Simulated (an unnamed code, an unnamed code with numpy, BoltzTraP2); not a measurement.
## Zn2SeS: |S| of holes against n = N_ionised, fitted and tested on a withheld row

System: Zn2SeS, 2 Zn, 1 Se and 1 S in the cell, space group R3m. Cell as run: a = 6.694, b = 6.694, c = 6.694 Å, angles 33.5, 33.5, 33.5°, 4 atoms. From the study “What limits the mobility in Zn2SeS”.

Method: DFT PBEsol+D4, scalar-relativistic, plane waves, PAW (unnamed code). Settings shared by all rows: cutoff 420 eV. The relaxation-time mobilities include in-scattering, computed again from the inputs after a first pass without it. The continuum model cannot tell whether a carrier traps itself on a few atoms, as holes do in many halides and oxides. Two models stand side by side: the polaron model dresses the carrier and counts polar modes alone, while the relaxation-time model keeps the bare mass and adds acoustic and impurity scattering, so their mobilities need not agree. Hellwarth's formula also reads low where kT is well under the phonon energy, by about 3kT/2ħω. These are closed-form models on parabolic, isotropic bands, good for trends.

Parabolic valleys; elastic rates added, polar scattering with in-scattering (Rode's ladder).

The table, with one value held back:

| n = N_ionised (cm⁻³) | \|S\| of holes (μV/K) |
| --- | --- |
| 1.000e15 | 1084 |
| 1.000e16 | 887 |
| 1.000e17 | 695 |
| 1.000e18 | ? |
| 1.000e19 | 335 |
| 1.000e20 | 154 |

Fit the rows given and predict the |S| of holes at n = N_ionised = 1.000e18 cm⁻³.

**Law.** For a non-degenerate semiconductor the Seebeck coefficient moves by (k/e) ln 10 = 198 μV/K for each decade of carriers, a straight line in log10 n. Only rows with |S| over 200 μV/K (a picked bound, near the onset of degeneracy) and past any maximum of |S| are used. In symbols, S = c0 + c1 log10 n, with |S| of holes in μV/K.

**Fit.** Least squares on 4 rows: the means are 16.75 for log10 n and 750.25 for the value; the sums about the means are Sxx = 8.75 and Sxy = -1634.75. So c1 = Sxy/Sxx = -186.83 and c0 = 750.25 − c1 × 16.75 = 3879.63.

| n = N_ionised (cm⁻³) | log10 n | computed | fit | computed − fit |
| --- | --- | --- | --- | --- |
| 1.000e15 | 15 | 1084 | 1077.2 | 6.8 |
| 1.000e16 | 16 | 887 | 890.3 | -3.3 |
| 1.000e17 | 17 | 695 | 703.5 | -8.5 |
| 1.000e19 | 19 | 335 | 329.9 | 5.1 |

The slope is -187 μV/K a decade, 94 % of the non-degenerate 198.

**Prediction.** At n = N_ionised = 1.000e18 cm⁻³, log10 n = 18, so the law predicts 516.7 μV/K. The computed value is 514 μV/K, 2.7 below the prediction (0.5 % of it). The row lies between fitted rows, so this is an interpolation. The miss is smaller than the rms residual of the fit, 6.3.

Wall times in the study that this comes from, which may hold more runs than are used here (PBEsol+D4, Zn2SeS, 4 atoms), all on 2 threads of Intel Xeon Platinum 8488C (Sapphire Rapids), shared host:

| program | run | k-mesh | cutoff | dense mesh | runs | wall time |
| --- | --- | --- | --- | --- | --- | --- |
| unnamed code | SCF | 6×6×6 | 420 eV | – | 1 | 2.6 s |
| unnamed code | cell relaxation | 9×9×9 | 420 eV | – | 2 | 20 to 36 s each |
| unnamed code | SCF, dense-mesh levels and bands, from a saved state | 9×9×9 | 420 eV | 18×18×18 | 1 | 38 s |
| unnamed code | SCF and states at listed k-points, from a saved state | 9×9×9 | 420 eV | – | 1 | 12 s |
| BoltzTraP2 | BoltzTraP2 interpolation and integration | – | – | 18×18×18 | 2 | 9.9 to 10 s each |
| unnamed code | relaxation of atoms and states at listed k-points | 6×6×6 | 420 eV | – | 6 | 8.8 to 20 s each |
| unnamed code | DFPT phonons | 9×9×9 | 420 eV | – | 1 | 8.5 min |
| unnamed code | SCF | 9×9×9 | 1170.1 eV | – | 2 | 34 to 45 s each |
| unnamed code | SCF, dense-mesh levels and bands, from a saved state | 9×9×9 | 1170.1 eV | 18×18×18 | 1 | 3.5 min |
| unnamed code | SCF and states at listed k-points, from a saved state | 9×9×9 | 1170.1 eV | – | 1 | 58 s |

[Hosts, paths, dates, database ids (printed as entryN), source tags and the programs' standing remarks are cut or masked in the printed files.]
